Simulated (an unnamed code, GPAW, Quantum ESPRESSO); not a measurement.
# Angle-resolved view of monolayer H-TaSe2, part 6 of 8

How far below the vacuum do the levels of monolayer H-TaSe2 lie, and where along the normal do they sit? The plain 1×1 cell leaves out the charge-density wave that the real sheet forms. Spin–orbit coupling is left out of the bands unless a step names it.

From the literature, measured:
- Band energy, upper non-dispersive band, below Fermi level: 0.3 eV (ARPES; MBE-grown monolayer on bilayer graphene; 10 K; Weak non-dispersive state, seen in the graphene K-point spectrum and overlapping graphene pi bands; charge density wave phase). “Controlling structure and interfacial interaction of monolayer TaSe2 on bilayer graphene”, 2024, pmc:11018566.
- Band energy, first non-dispersive CDW state, below Fermi level: 0.3 eV (ARPES; MBE monolayer on bilayer graphene; Weak non-dispersive feature seen near graphene K point, overlapping graphene pi bands; charge-density-wave phase on a substrate.). “Controlling structure and interfacial interaction of monolayer TaSe2 on bilayer graphene”, 2024, arxiv:2407.19207.

unnamed code, Quantum ESPRESSO 7.5 and GPAW 26.7.0; DFT, PBEsol, plane-wave PAW, default files, scalar-relativistic (the session's first sound run).

So far, work function, upper face (eV): step 3 (relaxation, PBEsol) 5.38; step 4 (layer-resolved bands, DOS and potential, PBEsol) 5.42; step 6 (Quantum ESPRESSO: planar potential) 5.42.

### 9. GPAW, plane waves

This step: DFT, PBEsol, PAW datasets of GPAW, plane waves, scalar-relativistic (GPAW 26.7.0).

GPAW, with its own PAW datasets and plane waves, is a further check on the main run's cell.

run.py

```python
import json
import numpy as np
from ase import Atoms
from ase.parallel import paropen
from gpaw import GPAW, PW, FermiDirac, Mixer, MixerDif, setup_paths

setup_paths.insert(0, '.')
atoms = Atoms(['Se', 'Ta', 'Se'],
              cell=[[3.389047, -0.010261, 0.0], [1.704682, 2.92913, 0.0], [0.0, -0.0, 18.328388]],
              scaled_positions=[[0.833727, 0.833727, 0.591441], [0.500546, 0.500546, 0.5], [0.833727, 0.833727, 0.408559]],
              pbc=(True, True, True),
              magmoms=[0.0, -0.6, 0.0])
params = dict(mode=PW(420),
              xc='PBEsol',
              kpts={'size': (12, 12, 1), 'gamma': True},
              occupations=FermiDirac(0.02),
              nbands=-8,
              maxiter=200,
              txt='gs.txt',
              mixer=MixerDif(0.05, 8, 80))
atoms.calc = calc = GPAW(**params)
atoms.get_potential_energy()
ef = calc.get_fermi_level()
nk, ns = len(calc.get_ibz_k_points()), calc.get_number_of_spins()
out = dict(free=atoms.get_potential_energy(force_consistent=True), ef=ef, nel=calc.get_number_of_electrons(), cell=atoms.cell[:], frac=atoms.get_scaled_positions(wrap=False),
           eig=[[calc.get_eigenvalues(k, s) for k in range(nk)] for s in range(ns)], forces=atoms.get_forces(apply_constraint=False), moments=atoms.get_magnetic_moments())
out['v'] = calc.get_electrostatic_potential().mean(axis=(0, 1))
out['site_potential'] = calc.get_atomic_electrostatic_potentials()
dos = calc.dos(shift_fermi_level=False)
e = ef + np.arange(-30, 12, 0.05)
out['e'], out['dos'] = e - ef, dos.raw_dos(e, width=0.12)
kpts = [[0.5, 0.0, 0.0], [0.458333, 0.0, 0.0], [0.416667, 0.0, 0.0], [0.375, 0.0, 0.0], ..., [0.022727, -0.022727, 0.0]]  # list cut here
bands = calc.fixed_density(kpts=kpts, symmetry='off', txt='bands.txt', convergence={'bands': -2})
out['band_e'] = [[bands.get_eigenvalues(k, s) for k in range(len(kpts))] for s in range(ns)]
bands.write('bands.gpw', mode='all')
with paropen('out.json', 'w') as f:
    json.dump(out, f, default=lambda a: a.tolist())
```

The run is started by

```console
$ gpaw-setup -f PBEsol Se > setup.log
$ gpaw-setup -f PBEsol Ta > setup.log
$ OMP_NUM_THREADS=1 mpirun -n 8 gpaw python run.py > run.log
```

Numbers of over 12 decimals in the logs are rounded to 6 here.

The log of the run:

```text
__  _  _
 | _ |_)|_||  |
 |__||  | ||/\| - 26.7.0

units:  Angstrom and eV
cores:  8
OpenMP: True

Versions:

Paths:

Git-hashes:

OMP_NUM_THREADS: 1

Environment variables:
  GPAW_CPUPY:          False
  GPAW_DEBUG:          False
  GPAW_MPI_BACKEND:    cgpaw
  GPAW_MPI_OPTIONS:    None
  GPAW_NO_C_EXTENSION: False
  GPAW_NO_GPU_MPI:     False
  GPAW_TRACE:          False
  GPAW_USE_GPUS:       False

Input parameters:
  mode=PW(ecut=420.0),
  kpts=MonkhorstPack(size=(12, 12, 1), gamma=True),
  maxiter=200,
  mixer=Pulay(name='pulay', nmaxold=8, beta=0.05, weight=80, sigma=0.015, g_ss=None),
  nbands=-8,
  occupations=Occupations(name='fermi-dirac', width=0.02, fixmagmom=False),
  xc=XC(name='PBEsol')

Diagonalizing LCAO Hamiltonian
Converting LCAO to pw mode

            Se

       Ta

            Se

Atoms  # Å, Bohr magnetons
|   | symbol |        x |        y |         z |    initial magnetic moments |
|---|--------|----------|----------|-----------|-----------------------------|
| 0 |     Se | 4.246779 | 2.433540 | 10.840160 | ( 0.0000,  0.0000,  0.0000) |
| 1 |     Ta | 2.549646 | 1.461028 |  9.164194 | ( 0.0000,  0.0000, -0.6000) |
| 2 |     Se | 4.246779 | 2.433540 |  7.488228 | ( 0.0000,  0.0000,  0.0000) |

Unit cell  # Å
| periodic |        x |         y |         z |   lengths |    angles |
|----------|----------|-----------|-----------|-----------|-----------|
|      yes | 3.389047 | -0.010261 |  0.000000 |  3.389063 | 90.000000 |
|      yes | 1.704682 |  2.929130 |  0.000000 |  3.389062 | 90.000000 |
|      yes | 0.000000 | -0.000000 | 18.328388 | 18.328388 | 59.975115 |

Number of symmetries: 2
Symmetry operations  # r_c * U_cc + t_c -> r_c
|   | kind |            matrix            |
|---|------|------------------------------|
| 0 |  E   |  1, 0, 0,  0, 1, 0,  0, 0, 1 |
| 1 |  σ   |  1, 0, 0,  0, 1, 0,  0, 0,-1 |

BZ-sampling:
  Number of BZ points: 144
  Number of IBZ points: 74

  Monkhorst-Pack size: [12, 12, 1]
  Monkhorst-Pack shift: [0.041667, 0.041667, 0.0]

K-points  # in reciprocal-cell coordinates
|     |                                coordinates |     weight |
|-----|--------------------------------------------|------------|
|   0 | ( -0.00000000,  -0.00000000,   0.00000000) | 0.00694444 |
|   1 | ( -0.00000000,   0.08333333,   0.00000000) | 0.01388889 |
|   2 | ( -0.00000000,   0.16666667,   0.00000000) | 0.01388889 |
|   3 | ( -0.00000000,   0.25000000,   0.00000000) | 0.01388889 |
|   4 | ( -0.00000000,   0.33333333,   0.00000000) | 0.01388889 |
|   5 | ( -0.00000000,   0.41666667,   0.00000000) | 0.01388889 |
|   6 | ( -0.00000000,   0.50000000,   0.00000000) | 0.00694444 |
|   7 | (  0.08333333,  -0.41666667,   0.00000000) | 0.01388889 |
|   8 | (  0.08333333,  -0.33333333,   0.00000000) | 0.01388889 |
|   9 | (  0.08333333,  -0.25000000,   0.00000000) | 0.01388889 |
| ... |                                            |            |
|  73 | (  0.50000000,   0.50000000,   0.00000000) | 0.00694444 |

Plane wave coefficients: 3587
Cutoff: 420.0 eV

Spin-components: 2 (collinear spins)
Bands:           21
Projectors:      16
Spin-degeneracy: 1
Datatype:        complex128

  Storage: CPU
  Wave functions: 176_683_584 bytes (22_085_448 per core)
  Projectors: 96_755_296 bytes (12_094_412 per core)

Parallelization:
  kpt:    8
  domain: 1
  band:   1

Density:
  Valence electrons: 25.0
  Components: 2
  Grid points: [18 18 90]
  Charge: 0.0  # |e|

Potential:
  Grid points: [18 18 90]

species:
  Se:
    name:    Selenium
    Z:       34.0
    valence: 6
    core:    28
    charge:  0.0  # [|e|]
    compensation charges:
      type: gauss
      rc: 0.27  # [Å]
      lmax: 2
    cutoffs:
      filter: 1.77  # [Å]
      core: 2.67  # [Å]
    projectors
    | kind |    occ | energy [eV] | rcut [Å] |
    |------|--------|-------------|----------|
    |   4s |  2.000 |     -17.281 |    0.847 |
    |   4p |  4.000 |      -6.511 |    1.005 |
    |    s |        |       9.930 |    0.847 |
    |    p |        |      20.700 |    1.005 |
    |    d |        |       0.000 |    0.847 |

    Using partial waves for Se as LCAO basis

  Ta:
    name:    Tantalum
    Z:       73.0
    valence: 13
    core:    60
    charge:  0.0  # [|e|]
    compensation charges:
      type: gauss
      rc: 0.42  # [Å]
      lmax: 2
    cutoffs:
      filter: 2.36  # [Å]
      core: 3.45  # [Å]
    projectors
    | kind |    occ | energy [eV] | rcut [Å] |
    |------|--------|-------------|----------|
    |   5s |  2.000 |     -72.818 |    1.365 |
    |   6s |  2.000 |      -5.457 |    1.365 |
    |   5p |  6.000 |     -39.444 |    1.349 |
    |   6p |  0.000 |      -1.369 |    1.349 |
    |   5d |  3.000 |      -3.632 |    1.307 |
    |    d |        |      23.579 |    1.307 |

    Using partial waves for Ta as LCAO basis

Reference energy: -556162.803519  # eV

eigensolver:
  PPCG
  Converge bands: occupied
  niter=2

density mixing:
  Pulay-Mixer
  Linear mixing parameters: 0.05
  Old densities: 8
  Fourier metric: weight=80, sigma=0.015

occupation numbers:
  Fermi-Dirac:
    width: 0.0200  # eV

poisson solver:
  ecut: 3360.0  # eV

xc functional:
  name: PBEsol with 2 nearest neighbor stencil

convergence criteria:
- Maximum [total energy] change in last 3 cyles: 0.0005 eV / valence electron
- Maximum integral of absolute [dens]ity change: 0.0001 electrons / valence electron
- Maximum integral of absolute [eigenst]ate change: 4e-08 eV^2 / valence electron
maximum number of iterations: 200

SCF iterations
|iter     |      energy | eigst |  dens |  magmom |
|---------|-------------|-------|-------|---------|
|iter:   1|  -20.964722 | -0.04 |       |  -0.5990|
|iter:   2|  -20.916783 | -1.82 | -1.11 |  -0.5826|
|iter:   3|  -20.690660 | -1.57 | -1.15 |  -0.4571|
|iter:   4|  -20.683088 | -2.96 | -1.44 |  -0.4324|
|iter:   5|  -20.685349c| -2.78 | -1.51 |  -0.3636|
|iter:   6|  -20.685076c| -2.95 | -1.71 |  -0.2649|
|iter:   7|  -20.684989c| -3.78 | -2.15 |  -0.2577|
|iter:   8|  -20.688175c| -3.82 | -2.21 |  -0.1649|
|iter:   9|  -20.688051c| -4.71 | -2.34 |  -0.1627|
|iter:  10|  -20.689485c| -4.91 | -2.43 |  -0.1170|
|iter:  11|  -20.690661c| -4.75 | -2.56 |  -0.0610|
|iter:  12|  -20.690815c| -5.58 | -2.80 |  -0.0513|
|iter:  13|  -20.691033c| -4.52 | -2.83 |  +0.0202|
|iter:  14|  -20.691038c| -6.12 | -3.16 |  +0.0178|
|iter:  15|  -20.691050c| -6.38 | -3.19 |  +0.0059|
|iter:  16|  -20.691053c| -6.74 | -3.51 |  -0.0005|
|iter:  17|  -20.691054c| -7.73c| -3.95 |  -0.0000|
|iter:  18|  -20.691054c| -7.44c| -4.08c|  +0.0015|

Converged in 18 steps
Energy contributions relative to reference atoms: (reference = -556162.803519)

Energy contributions:
  Kinetic:          26.640174
  Coulomb:         -26.816746
  Zero:             -0.381572
  External:          0.000000
  Xc:              -20.131535
  Entropy:          -0.002752
  Spinorbit:         0.000000
  ----------------------------
  Free energy:     -20.692430
  Extrapolated:    -20.691054

dipole moment: (16.234685, 9.302992, 0.000124)  # |e|*Ang

Total magnetic moment: (0.000000, 0.000000, 0.001451)

Local magnetic moments
|        x |        y |        z |
|----------|----------|----------|
| 0.000000 | 0.000000 | 0.000083 |  # Se   0
| 0.000000 | 0.000000 | 0.000798 |  # Ta   1
| 0.000000 | 0.000000 | 0.000083 |  # Se   2

Fermi level: -0.907
Eigenvalues  # (at kpt = [-0.000, -0.000, 0.000])
| band index |      eig [eV] | occ [0-1] |      eig [eV] | occ [0-1] |
|------------|---------------|-----------|---------------|-----------|
|          0 |       -68.635 |     1.000 |       -68.634 |     1.000 |
|        ... |               |           |               |           |
|          4 |       -15.078 |     1.000 |       -15.078 |     1.000 |
|          5 |       -13.832 |     1.000 |       -13.832 |     1.000 |
|          6 |        -6.498 |     1.000 |        -6.498 |     1.000 |
|          7 |        -2.727 |     1.000 |        -2.727 |     1.000 |
|          8 |        -2.723 |     1.000 |        -2.723 |     1.000 |
|          9 |        -2.584 |     1.000 |        -2.584 |     1.000 |
|         10 |        -1.602 |     1.000 |        -1.602 |     1.000 |
|         11 |        -1.593 |     1.000 |        -1.593 |     1.000 |
|         12 |        -0.300 |     0.000 |        -0.299 |     0.000 |
|         13 |         2.521 |     0.000 |         2.521 |     0.000 |
|         14 |         2.525 |     0.000 |         2.525 |     0.000 |
|         15 |         2.621 |     0.000 |         2.622 |     0.000 |
|         16 |         2.629 |     0.000 |         2.630 |     0.000 |
|         17 |         3.497 |     0.000 |         3.498 |     0.000 |
|         18 |         4.319 |     0.000 |         4.319 |     0.000 |
|         19 |         4.352 |     0.000 |         4.352 |     0.000 |
|         20 |         5.349 |     0.000 |         5.349 |     0.000 |

No gap
No difference between direct/indirect transitions

Forces  # eV/Ang
|        x |        y |        z |
|----------|----------|----------|
|  0.00445 |  0.00255 |  0.05217 |  # Se   0
| -0.00906 | -0.00519 |  0.00000 |  # Ta   1
|  0.00445 |  0.00255 | -0.05217 |  # Se   2

```

Numbers from this step:

```
free energy               : -20.69 eV
Fermi energy              : -0.9070 eV
site moments              : 0, 0.001, 0 μB
absolute magnetization    : 0 μB
work function, upper face : 5.429 eV
work function, lower face : 5.429 eV
DOS at the Fermi level    : 2.587 states/eV/cell
```

A(k,E), total, spin up over k along the path and E. Zero: Fermi level.

Ten even steps from '_' (0.0 eV⁻¹) to '@' (6.0 eV⁻¹), each cell a mean:
```
::____::::__..::::..__::..____::::++____..________::..__::::
--::::____--..____::::__..::::==--::++--::----..____..::____
====::::::--##@@@@++--::..--++====::____......====--..--%%@@
____--======::____::====++..________::..__..::::..::++++..__
______________________________________..::..____::::..______
____________________________________________________________
____________________________________________________________
__________..::::::::..______________..::::::..________::::::
______..::__________..::________::::..______..::::::..______
====--::__..--++==::____::======..________________..::::==++
____::====++::__..--++====..____....__________::::::..::..__
::::::::::::==%%##--::::::::::::::==::::::::::__..::--==++%%
::::::____----__..--..__..::::::::....________::..::::--::__
________::..________::::__________..--==----==::::::....____
::..__::::__________........::::::::::==--==::..::..::______
__::==::______________..----..__________::____----::________
::..__::..____________::..__..::::::::--++==::::::::..______
__..::____::..____..::____::________::..____..______..::..__
::..________..::..__________::--::::____________________..::
____________________________________________________________
____________________________________________________________
____________________________________________________________
```
Columns: k along the path (Å⁻¹) from 0 to 4.00 (not evenly spaced); rows upwards: E (eV) from -7.7 to 4.84.

Peaks of A(k,E) at the labelled points: for each region the eleven nearest the zero at most, each over 6 % of that point's highest, and the highest may be left out; weight and spread sum the levels within three half widths or 0.3 eV, so near peaks share levels. Peaks of the spectral function, the first 40 of 113 rows:

| point | weight on | E (eV) | A (1/eV) | weight near the peak | rms spread of levels (eV) |
| --- | --- | --- | --- | --- | --- |
| S | total | -4.48 | 12.81 | 2 | 0 |
| S | total | -3.64 | 12.8 | 2 | 0 |
| S | total | -2.44 | 12.83 | 2 | 0 |
| S | total | -1.58 | 12.84 | 2 | 0 |
| S | total | -0.72 | 12.74 | 2 | 0 |
| S | total | -0.38 | 12.78 | 2 | 0 |
| S | total | 3.42 | 12.89 | 4 | 0.143 |
| S | total | 3.72 | 13.02 | 4 | 0.143 |
| S | total | 4.22 | 12.99 | 2 | 0 |
| S | total | 4.86 | 13.24 | 4 | 0.141 |
| S | top | -4.48 | 4.793 | 0.75 | 0 |
| S | top | -3.64 | 3.258 | 0.508 | 0 |
| S | top | -2.44 | 3.503 | 0.546 | 0 |
| S | top | -1.58 | 4.229 | 0.66 | 0 |
| S | top | -0.72 | 4.626 | 0.735 | 0 |
| S | top | -0.38 | 2.241 | 0.342 | 0 |
| S | top | 3.42 | 0.572 | 0.379 | 0.116 |
| S | top | 3.72 | 1.927 | 0.379 | 0.116 |
| S | top | 4.22 | 3.341 | 0.518 | 0 |
| S | top | 4.86 | 3.063 | 1.058 | 0.14 |
| S | middle | -4.48 | 1.216 | 0.187 | 0 |
| S | middle | -3.64 | 4.914 | 0.771 | 0 |
| S | middle | -2.44 | 2.93 | 0.457 | 0 |
| S | middle | -1.58 | 2.271 | 0.352 | 0 |
| S | middle | -0.72 | 1.474 | 0.215 | 0 |
| S | middle | -0.38 | 6.105 | 0.972 | 0 |
| S | middle | 3.42 | 10.8 | 2.766 | 0.139 |
| S | middle | 3.72 | 7.018 | 2.766 | 0.139 |
| S | middle | 4.22 | 3.602 | 0.543 | 0 |
| S | middle | 4.86 | 5.673 | 1.479 | 0.139 |
| Γ | total | -5.6 | 12.32 | 2 | 0 |
| Γ | total | -1.82 | 26.84 | 6 | 0.067 |
| Γ | total | -1.68 | 15.72 | 6 | 0.067 |
| Γ | total | -0.7 | 24.48 | 4 | 0.005 |
| Γ | total | 0.6 | 12.49 | 2 | 0.001 |
| Γ | total | 3.44 | 30.25 | 8 | 0.051 |
| Γ | total | 3.52 | 29.91 | 8 | 0.051 |
| Γ | total | 4.4 | 12.83 | 2 | 0 |
| Γ | top | -5.6 | 2.863 | 0.465 | 0 |
| Γ | top | -1.82 | 4.76 | 1.344 | 0.071 |

From the Fermi level. Table of planar mean, electrostatic potential by z:

| z (Å) | planar mean, electrostatic potential (eV) |
| --- | --- |
| 0.0 | 5.43 |
| 0.5 | 5.43 |
| 1.0 | 5.43 |
| 1.5 | 5.43 |
| 2.0 | 5.43 |
| 2.5 | 5.43 |
| 3.0 | 5.43 |
| 3.5 | 5.43 |
| 4.0 | 5.43 |
| 4.5 | 5.42 |
| 5.0 | 5.40 |
| 5.5 | 5.31 |
| 6.0 | 4.87 |
| 6.5 | 2.82 |
| 7.0 | -5.56 |
| 7.5 | -18.6 |
| 8.0 | -7.47 |
| 8.5 | -7.15 |
| 9.0 | -18.2 |
| 9.5 | -14.6 |
| 10.0 | -5.23 |
| 10.5 | -11.7 |
| 11.0 | -16.3 |
| 11.5 | -1.41 |
| 12.0 | 3.88 |
| 12.5 | 5.10 |
| 13.0 | 5.36 |
| 13.5 | 5.41 |
| 14.0 | 5.43 |
| 14.5 | 5.43 |
| 15.0 | 5.43 |
| 15.5 | 5.43 |
| 16.0 | 5.43 |
| 16.5 | 5.43 |
| 17.0 | 5.43 |
| 17.5 | 5.43 |
| 18.0 | 5.43 |

The DOS has structure finer than the step of the table below, so its rows give means over 0.5 eV, whole bins alone (the curve runs from -15.4 to 4.9 eV). Peaks (eV: height): -12.20: 4.77, -3.60: 3.93, -2.70: 4.02, -1.40: 6.05, -0.10: 2.93, 2.70: 3.44, 3.20: 5.56.

DOS against E, zero at the Fermi level; means over each step:

| E (eV) | DOS (states/eV/cell) |
| --- | --- |
| -15.0 | 0 |
| -14.5 | 0.0152 |
| -14.0 | 0.457 |
| -13.5 | 0.628 |
| -13.0 | 1.35 |
| -12.5 | 3.64 |
| -12.0 | 1.91 |
| -11.5 | 4.5e-4 |
| -11.0 | 0 |
| -10.5 | 0 |
| -10.0 | 0 |
| -9.5 | 0 |
| -9.0 | 0 |
| -8.5 | 0 |
| -8.0 | 0 |
| -7.5 | 0 |
| -7.0 | 0 |
| -6.5 | 0 |
| -6.0 | 0.0546 |
| -5.5 | 1.12 |
| -5.0 | 2.00 |
| -4.5 | 2.35 |
| -4.0 | 2.27 |
| -3.5 | 2.58 |
| -3.0 | 1.85 |
| -2.5 | 2.82 |
| -2.0 | 1.91 |
| -1.5 | 4.40 |
| -1.0 | 2.23 |
| -0.5 | 1.07 |
| 0.0 | 2.29 |
| 0.5 | 1.03 |
| 1.0 | 0.0342 |
| 1.5 | 0 |
| 2.0 | 0.00915 |
| 2.5 | 1.49 |
| 3.0 | 3.63 |
| 3.5 | 4.08 |
| 4.0 | 2.83 |
| 4.5 | 1.21 |

Levels are drawn here with a half width of 0.05 eV, so heights of A(k,E) don't compare between steps with other widths.

[end of part 6 of 8]

[Logs are printed without paths, hosts, clocks, repeated set-up lines and the standing remarks that a program may print on its own settings, such as how far it seeks lower states.]

[Hosts, paths, dates, database ids (printed as entryN), source tags and the programs' standing remarks are cut or masked in the printed files.]

[Maps of the electrostatic potential energy from the unnamed code leave out the sawtooth potential of an applied field or a dipole correction, so their vacuum need not be flat; work functions include it.]
